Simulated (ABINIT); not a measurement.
# Cs (Im-3m): phonons and their coupling to the electrons, part 3 of 5

How strong is the electron-phonon coupling in Cs (Im-3m)?

ABINIT 10.8.3; DFT PBEsol, scalar-relativistic, plane waves, PseudoDojo norm-conserving pseudopotentials.

So far. Step 3 (Relaxation): The volume changes by -2.7 % in this run and stands -2.7 % from the first cell. The relaxed cell has a = 6.011 Å (conventional setting).

### Step 7. Dispersion

anaddb transforms the dynamical matrices to force constants and back along the path; points of the mesh come back as solved, but for the sum rule and, in polar crystals, the LO-TO term at Γ; the rest is interpolation.

File anaddb.abi:

```
ddb_filepath "all_DDB"
output_file "anaddb.abo"
outdata_prefix "anaddb"
ifcflag 1
ngqpt 4 4 4
nqshft 1
q1shft 0.0 0.0 0.0
asr 1
chneut 0
dipdip 0
dipquad 0
quadquad 0
enunit 0
eivec 0
nph1l 62
qph1l 
    0.0 0.0 0.0 1.0
    0.05 -0.05 0.05 1.0
    0.1 -0.1 0.1 1.0
    0.15 -0.15 0.15 1.0
    0.2 -0.2 0.2 1.0
    0.25 -0.25 0.25 1.0
    0.3 -0.3 0.3 1.0
    0.35 -0.35 0.35 1.0
    0.4 -0.4 0.4 1.0
    0.45 -0.45 0.45 1.0
    0.5 -0.5 0.5 1.0
    0.45 -0.45 0.5 1.0
    0.4 -0.4 0.5 1.0
    0.35 -0.35 0.5 1.0
    0.3 -0.3 0.5 1.0
    0.25 -0.25 0.5 1.0
    0.2 -0.2 0.5 1.0
    0.15 -0.15 0.5 1.0
    0.1 -0.1 0.5 1.0
    0.05 -0.05 0.5 1.0
    0.0 0.0 0.5 1.0
    0.0 0.0 0.45 1.0
    0.0 0.0 0.4 1.0
    0.0 0.0 0.35 1.0
    0.0 0.0 0.3 1.0
    0.0 0.0 0.25 1.0
    0.0 0.0 0.2 1.0
    0.0 0.0 0.15 1.0
    0.0 0.0 0.1 1.0
    0.0 0.0 0.05 1.0
    0.0 0.0 0.0 1.0
    0.025 0.025 0.025 1.0
    0.05 0.05 0.05 1.0
    0.075 0.075 0.075 1.0
    0.1 0.1 0.1 1.0
    0.125 0.125 0.125 1.0
    0.15 0.15 0.15 1.0
    0.175 0.175 0.175 1.0
    0.2 0.2 0.2 1.0
    0.225 0.225 0.225 1.0
    0.25 0.25 0.25 1.0
    0.275 0.175 0.275 1.0
    0.3 0.1 0.3 1.0
    0.325 0.025 0.325 1.0
    0.35 -0.05 0.35 1.0
    0.375 -0.125 0.375 1.0
    0.4 -0.2 0.4 1.0
    0.425 -0.275 0.425 1.0
    0.45 -0.35 0.45 1.0
    0.475 -0.425 0.475 1.0
    0.5 -0.5 0.5 1.0
    0.25 0.25 0.25 1.0
    0.225 0.225 0.275 1.0
    0.2 0.2 0.3 1.0
    0.175 0.175 0.325 1.0
    0.15 0.15 0.35 1.0
    0.125 0.125 0.375 1.0
    0.1 0.1 0.4 1.0
    0.075 0.075 0.425 1.0
    0.05 0.05 0.45 1.0
    0.025 0.025 0.475 1.0
    0.0 0.0 0.5 1.0
```

File mrgddb.in:

```
all_DDB
merged
8
dfpt_gammao_DDB
dfpt_qo_DS1_DDB
dfpt_qo_DS2_DDB
dfpt_qo_DS3_DDB
dfpt_qo_DS4_DDB
dfpt_qo_DS5_DDB
dfpt_qo_DS6_DDB
dfpt_qo_DS7_DDB
```

The run is started by

```bash
mrgddb < mrgddb.in > mrgddb.log
OMP_NUM_THREADS=1 anaddb anaddb.abi > anaddb.log
```

Numbers of over 12 decimals in the logs are rounded to 6 here.

anaddb.abo, the main output file:

```text
[banners, grids, parts of the stress and lines that vanish by symmetry left out]
-outvars_anaddb: echo values of input variables ----------------------

 Flags :
[...]
Phonon wavevector (reduced coordinates) :  0.00000  0.00000  0.00000
 Phonon energies in Hartree :
[...]
Phonon frequencies in cm-1    :
-  0.000000E+00  0.000000E+00  0.000000E+00
[...]
Phonon wavevector (reduced coordinates) :  0.05000 -0.05000  0.05000
 Phonon energies in Hartree :
[...]
Phonon frequencies in cm-1    :
-  4.914959E+00  4.914959E+00  5.861762E+00
[...]
Phonon wavevector (reduced coordinates) :  0.10000 -0.10000  0.10000
 Phonon energies in Hartree :
[...]
Phonon frequencies in cm-1    :
-  9.779023E+00  9.779023E+00  1.151237E+01
[...]
Phonon wavevector (reduced coordinates) :  0.15000 -0.15000  0.15000
 Phonon energies in Hartree :
[...]
Phonon frequencies in cm-1    :
-  1.451588E+01  1.451588E+01  1.674215E+01
  Phonon wavevector (reduced coordinates) :  0.20000 -0.20000  0.20000
 Phonon energies in Hartree :
[...]
Phonon frequencies in cm-1    :
-  1.901848E+01  1.901848E+01  2.136825E+01
  Phonon wavevector (reduced coordinates) :  0.25000 -0.25000  0.25000
 Phonon energies in Hartree :
[...]
Phonon frequencies in cm-1    :
-  2.316293E+01  2.316293E+01  2.527589E+01
  Phonon wavevector (reduced coordinates) :  0.30000 -0.30000  0.30000
 Phonon energies in Hartree :
[...]
Phonon frequencies in cm-1    :
-  2.682335E+01  2.682335E+01  2.843909E+01
  Phonon wavevector (reduced coordinates) :  0.35000 -0.35000  0.35000
 Phonon energies in Hartree :
[...]
Phonon frequencies in cm-1    :
-  2.987460E+01  2.987460E+01  3.089270E+01
  Phonon wavevector (reduced coordinates) :  0.40000 -0.40000  0.40000
 Phonon energies in Hartree :
[...]
Phonon frequencies in cm-1    :
-  3.218858E+01  3.218858E+01  3.267108E+01
  Phonon wavevector (reduced coordinates) :  0.45000 -0.45000  0.45000
 Phonon energies in Hartree :
[...]
Phonon frequencies in cm-1    :
-  3.364125E+01  3.364125E+01  3.376558E+01
  Phonon wavevector (reduced coordinates) :  0.50000 -0.50000  0.50000
 Phonon energies in Hartree :
[...]
Phonon frequencies in cm-1    :
-  3.413753E+01  3.413753E+01  3.413753E+01
  Phonon wavevector (reduced coordinates) :  0.45000 -0.45000  0.50000
 Phonon energies in Hartree :
[...]
Phonon frequencies in cm-1    :
-  3.365028E+01  3.388937E+01  3.419085E+01
  Phonon wavevector (reduced coordinates) :  0.40000 -0.40000  0.50000
 Phonon energies in Hartree :
[...]
Phonon frequencies in cm-1    :
-  3.222087E+01  3.316353E+01  3.435147E+01
  Phonon wavevector (reduced coordinates) :  0.35000 -0.35000  0.50000
 Phonon energies in Hartree :
[...]
Phonon frequencies in cm-1    :
-  2.994254E+01  3.201405E+01  3.461873E+01
[...]
Phonon wavevector (reduced coordinates) :  0.17500  0.17500  0.32500
 Phonon energies in Hartree :
[...]
Phonon frequencies in cm-1    :
-  2.113421E+01  2.656786E+01  3.238076E+01
  Phonon wavevector (reduced coordinates) :  0.15000  0.15000  0.35000
 Phonon energies in Hartree :
[...]
Phonon frequencies in cm-1    :
-  1.878290E+01  2.591568E+01  3.363230E+01
  Phonon wavevector (reduced coordinates) :  0.12500  0.12500  0.37500
 Phonon energies in Hartree :
[...]
Phonon frequencies in cm-1    :
-  1.637661E+01  2.516633E+01  3.468911E+01
  Phonon wavevector (reduced coordinates) :  0.10000  0.10000  0.40000
 Phonon energies in Hartree :
[...]
Phonon frequencies in cm-1    :
-  1.397572E+01  2.438674E+01  3.555092E+01
  Phonon wavevector (reduced coordinates) :  0.07500  0.07500  0.42500
 Phonon energies in Hartree :
[...]
Phonon frequencies in cm-1    :
-  1.167543E+01  2.365504E+01  3.621870E+01
  Phonon wavevector (reduced coordinates) :  0.05000  0.05000  0.45000
 Phonon energies in Hartree :
[...]
Phonon frequencies in cm-1    :
-  9.638591E+00  2.305342E+01  3.669402E+01
  Phonon wavevector (reduced coordinates) :  0.02500  0.02500  0.47500
 Phonon energies in Hartree :
[...]
Phonon frequencies in cm-1    :
-  8.145084E+00  2.265663E+01  3.697845E+01
  Phonon wavevector (reduced coordinates) :  0.00000  0.00000  0.50000
 Phonon energies in Hartree :
[...]
Phonon frequencies in cm-1    :
-  7.576490E+00  2.251790E+01  3.707312E+01
-
```

It took 0.78 s on 1 thread of Intel Xeon Platinum 8488C (Sapphire Rapids), shared host.

Numbers from this step:

```yaml
lowest_frequency_on_the_path: 0 cm⁻¹
```

Anaddb. The phonon branches at the labelled points (cm⁻¹):

```
    point  branch 1  branch 2  branch 3
        Γ         0         0         0
  halfway        23        23        25
        H        34        34        34
  halfway        23        29        35
        N         8        22        37
  halfway         5        16        25
        Γ         0         0         0
  halfway        15        15        29
        P        28        28        28
  halfway        18        33        33
        H        34        34        34
jump to P        28        28        28
  halfway        16        25        35
        N         8        22        37
```

The phonon branches as a text plot (rows in cm⁻¹):

```
     36 |                 *****                               ***
     35 |           ******     *                         **
     33 |         ** **                      **      *****   *
     32 |         *   **        *           *      **       *
     30 |        *     **                      *  *     *
     29 |       *        *                 *     *         *
     27 |       *       * *                     *      *   **
     26 |     **                 *        *    *           * *
     24 |     **         * *                     *            *
     22 |                   ***               *       *        **
     21 |    *                 ** *          *              *
     19 |    *            *              *        *          *
     18 |                                   *        *
     16 |   *                    * *               *
     15 |   *                              *        *         *
     13 |                         *     *
     12 |  *               *              *
     10 |  *                       **                          *
      9 |                   *            *                      *
      7 |                    ****   *  *
      5 | *                      *   *  *
      4 |                         ** *
      2 |                           *  *
      1 |*                           **
         Γ           H       N        Γ         P        H|P    N
```

All branches are real along the path.

### Step 8. Density of states

Sums over the zone need many more wavevectors than were solved, so the interpolation is sampled on a dense mesh.

File anaddb.abi:

```
ddb_filepath "all_DDB"
output_file "anaddb.abo"
outdata_prefix "anaddb"
ifcflag 1
ngqpt 4 4 4
nqshft 1
q1shft 0.0 0.0 0.0
asr 1
chneut 0
dipdip 0
dipquad 0
quadquad 0
prtdos 2
ng2qpt 11 11 11
dosdeltae 4.5563e-06
ntemper 11
temperinc 100.0
tempermin 0.0
```

The run is started by

```bash
OMP_NUM_THREADS=1 anaddb anaddb.abi > anaddb.log
```

anaddb.abo, the main output file:

```text
[banners, grids, parts of the stress and lines that vanish by symmetry left out]
-outvars_anaddb: echo values of input variables ----------------------

 Flags :
     ifcflag         1
 Miscellaneous information :
         asr         1
      chneut         0
 Interatomic Force Constants Inputs :
      dipdip         0
     dipquad         0
    quadquad         0
      ifcana         0
      ifcout         0
 Description of grid 1 :
        brav         1
       ngqpt         4         4         4
      nqshft         1
      q1shft
                     0.00000000E+00  0.00000000E+00  0.00000000E+00
 Phonon DOS information :
   dosdeltae  4.55630000E-06
    dossmear  4.55633525E-06
 Description of grid 2 (Fourier interp. or BZ sampling):
      ng2qpt        11        11        11
      ngrids         4
      q2shft         0.00000000E+00  0.00000000E+00  0.00000000E+00

================================================================================

 read the DDB information and perform some checks

  ==== Info on the Cryst% object ====
 Real(R)+Recip(G) space primitive vectors, cartesian coordinates (Bohr,Bohr^-1):
 R(1)= -5.6794546  5.6794546  5.6794546  G(1)=  0.0000000  0.0880366  0.0880366
 R(2)=  5.6794546 -5.6794546  5.6794546  G(2)=  0.0880366  0.0000000  0.0880366
 R(3)=  5.6794546  5.6794546 -5.6794546  G(3)=  0.0880366  0.0880366  0.0000000
 Unit cell volume ucvol=  7.3279060E+02 bohr^3
 Angles (23,13,12)=  1.09471221E+02  1.09471221E+02  1.09471221E+02 degrees
 Time-reversal symmetry is present
 Reduced atomic positions [iatom, xred, symbol]:
    1)    0.0000000  0.0000000  0.0000000  Cs

 DDB file with 8 blocks has been read.

================================================================================

 Calculation of the interatomic forces

       Homogeneous q point set in the B.Z.
 Grid q points  :       64
  1)   0.00000000E+00  0.00000000E+00  0.00000000E+00
  2)   2.50000000E-01  0.00000000E+00  0.00000000E+00
  3)   5.00000000E-01  0.00000000E+00  0.00000000E+00
  4)  -2.50000000E-01  0.00000000E+00  0.00000000E+00
  5)   0.00000000E+00  2.50000000E-01  0.00000000E+00
  6)   2.50000000E-01  2.50000000E-01  0.00000000E+00
  7)   5.00000000E-01  2.50000000E-01  0.00000000E+00
  8)  -2.50000000E-01  2.50000000E-01  0.00000000E+00
  9)   0.00000000E+00  5.00000000E-01  0.00000000E+00
 10)   2.50000000E-01  5.00000000E-01  0.00000000E+00
 11)   5.00000000E-01  5.00000000E-01  0.00000000E+00
 12)  -2.50000000E-01  5.00000000E-01  0.00000000E+00
 13)   0.00000000E+00 -2.50000000E-01  0.00000000E+00
 14)   2.50000000E-01 -2.50000000E-01  0.00000000E+00
[...]
58)   2.50000000E-01  5.00000000E-01 -2.50000000E-01
 59)   5.00000000E-01  5.00000000E-01 -2.50000000E-01
 60)  -2.50000000E-01  5.00000000E-01 -2.50000000E-01
 61)   0.00000000E+00 -2.50000000E-01 -2.50000000E-01
 62)   2.50000000E-01 -2.50000000E-01 -2.50000000E-01
 63)   5.00000000E-01 -2.50000000E-01 -2.50000000E-01
 64)  -2.50000000E-01 -2.50000000E-01 -2.50000000E-01

 The interatomic forces have been obtained

================================================================================

 Calculation of phonon density of states

 Average speed of sound partial sums:     0.3806787015E-03 (at units)
-                                   =           0.8328 [km/s]

 Debye frequency from partial sums:     0.1645819753E-03 (Ha)
-                                 =     0.1082897377E+01 (THz)
-Debye temperature from partial sums:     0.5197087734E+02 (K)

 Average speed of sound:     0.2440983136E-03 (at units)
-                      =           0.5340 [km/s]

 Debye frequency from DOS:     0.1055330453E-03 (Ha)
-                        =     0.6943740809E+00 (THz)
-Debye temperature from DOS:     0.3332469998E+02 (K)

-
```

Wall time 0.77 s (1 thread).

Read from the output:

```
share of modes beyond 3i cm⁻¹ on the dense interpolated mesh : 0
zero-point energy per atom                                   : 4.36 meV
heat capacity at 300 K                                       : 24.91 J/(mol atoms K)
vibrational entropy at 300 K                                 : 81.56 J/(mol atoms K)
```

Tetrahedra. Table of phonon density of states by wavenumber; read off at these points:

```
wavenumber (cm⁻¹)  phonon density of states (1/cm⁻¹/cell)
            -30.0                                       0
            -27.0                                       0
            -25.0                                       0
            -22.0                                       0
            -20.0                                       0
            -17.0                                       0
            -14.0                                       0
            -12.0                                       0
             -9.0                                       0
             -6.0                                       0
             -4.0                                       0
             -1.0                                       0
              1.0                                  4.8e-4
              4.0                                 0.00476
              7.0                                  0.0233
              9.0                                  0.0603
             12.0                                  0.0843
             15.0                                   0.114
             17.0                                  0.0813
             20.0                                  0.0834
             22.0                                  0.0989
             23.0                                   0.125
             25.0                                   0.117
             28.0                                   0.101
             30.0                                  0.0851
             33.0                                   0.154
             34.0                                   0.287
             36.0                                  0.0655
             38.0                                       0
             41.0                                       0
             43.0                                       0
             46.0                                       0
             49.0                                       0
             51.0                                       0
             54.0                                       0
             57.0                                       0
             59.0                                       0
             62.0                                       0
             64.0                                       0
             67.0                                       0
```

Harmonic thermodynamic functions per atom, summed over the density of states scaled to three modes an atom; melting is ignored. Thermodynamic functions:

```
T (K)  F_vib (meV/atom)  S (J/mol-atom/K)  C_V (J/mol-atom/K)
    0              4.36                 0                   0
   50             -5.89             37.38               23.91
  100            -30.12             54.27               24.68
  200            -96.29             71.46               24.88
  300            -175.9             81.56               24.91
  400            -264.4             88.73               24.93
  500            -359.3             94.29               24.93
  600            -459.5             98.84               24.94
  700            -563.9             102.7               24.94
  800            -672.1               106               24.94
  900            -783.5             108.9               24.94
 1000            -897.9             111.6               24.94
```

At 300 K the heat capacity has reached 100 % of the Dulong-Petit value.

### Step 9. Levels on a dense mesh

The coupling is a sum over pairs of states at the Fermi level and needs a much denser mesh than the density does.

File nscf.abi:

```
# bands on a dense mesh
iscf -2
getden_filepath "gso_DEN"
tolwfr 1.0d-16
nbdbuf 2
prtwf 1

# basis, mesh and filling
ecut 19.0
ngkpt 16 16 16
nshiftk 1
shiftk 0.0 0.0 0.0
istwfk *1
occopt 7
tsmear 0.01
nband 10
nstep 100
diemac 1000000.0
prtebands 0
prtgsr 0

# cell and atoms
acell 3*1.0 Angstrom
rprim 
    -3.005437946 3.005437946 3.005437946
    3.005437946 -3.005437946 3.005437946
    3.005437946 3.005437946 -3.005437946
ntypat 1
znucl 55
natom 1
typat 1
xred 
    0.0 0.0 0.0
pp_dirpath "./pseudo"
pseudos "Cs.upf"
```

The run is started by

```bash
OMP_NUM_THREADS=1 mpirun -n 4 abinit nscf.abi > nscf.log
```

nscf.abo, the main output file:

```text
[banners, grids, parts of the stress and lines that vanish by symmetry left out]
- input  file    -> nscf.abi
- output file    -> nscf.abo
- root for input  files -> nscfi
[...]
Symmetries : space group Im -3 m (#229); Bravais cI (body-center cubic)
[...]
mpw =        2916          nfft =       64000          nkpt =         145
[...]
== DATASET  1 ==================================================================
[...]
cutoff_energies: {ecut:  19.0, pawecutdg:  -1.0, }
[...]
-outvars: echo values of variables after computation
            acell      1.8897261259E+00  1.8897261259E+00  1.8897261259E+00 Bohr
================================================================================
```

Run time: 33 s. Hardware: 4 MPI ranks; 2.2 min of CPU time.

(Part 3 of 5 ends here.)

[Host names and launcher messages were left out of these logs when they were recorded.]

[Logs are printed without paths, hosts, clocks, repeated set-up lines and the standing remarks that a program may print on its own settings, such as how far it seeks lower states.]

[Hosts, paths, dates, database ids (printed as entryN), source tags and the programs' standing remarks are cut or masked in the printed files.]
